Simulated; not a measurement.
In doubt: masses and optical values from hybrid runs of this build are listed as unsure (in some of the runs), which bears on the screening that GW takes from such a start.

SrTiO3 (Tausonite), computed twice by G0W0.

```xyz
5
Lattice="3.9053 0.0000 0.0000 0.0000 3.9053 0.0000 0.0000 0.0000 3.9053" Properties=species:S:1:pos:R:3 pbc="T T T"
Sr    1.9526    1.9526    1.9526
Ti    0.0000    0.0000    0.0000
O     1.9526    0.0000    0.0000
O     0.0000    1.9526    0.0000
O     0.0000    0.0000    1.9526
```

The cell and positions come from the Crystallography Open Database and are kept as given unless a step says otherwise. PAW set soft_2, made with PBE.

The first (start PBE, 4×4×4 mesh, 177 empty bands, screening to 120 eV; 1 × NVIDIA H100 80GB HBM3 (shared by 6 runs) with 3 threads of AMD EPYC 7R13 (Zen 3), shared host) gave, on its mesh: starting gap 1.87 eV, G0W0 gap 3.38 eV, RPA ε∞ (mean) 6.55, 10 s.

The second gave: starting gap 3.32 eV, G0W0 gap 3.71 eV, RPA ε∞ (mean) 4.57, 23 s.

What was changed in the input? Choose among start, files, mesh, bands and cutoff, frequency model or another key.

Changed: start from PBE to HSE06. A jump of this size in the start, with ε∞ moving the other way, marks another functional. Other changes could give like numbers; this is the one that was made.

Limits: not at the basis limit; no spin-orbit coupling; coarse k mesh.

[Paths, hosts, dates, memory and timing lines, banners, echoed tables and standing remarks are left out of the program output.]

[Logs are printed without paths, hosts, clocks, repeated set-up lines and the standing remarks that a program may print on its own settings, such as how far it seeks lower states.]

[Runs of the session that timed out or met a known fault of the program may be left out.]

[Cells called generated may have been cut or substituted from an entry of the Crystallography Open Database or the Materials Project.]

[Hosts, paths, dates, database ids (printed as entryN), source tags and the programs' standing remarks are cut or masked in the printed files.]
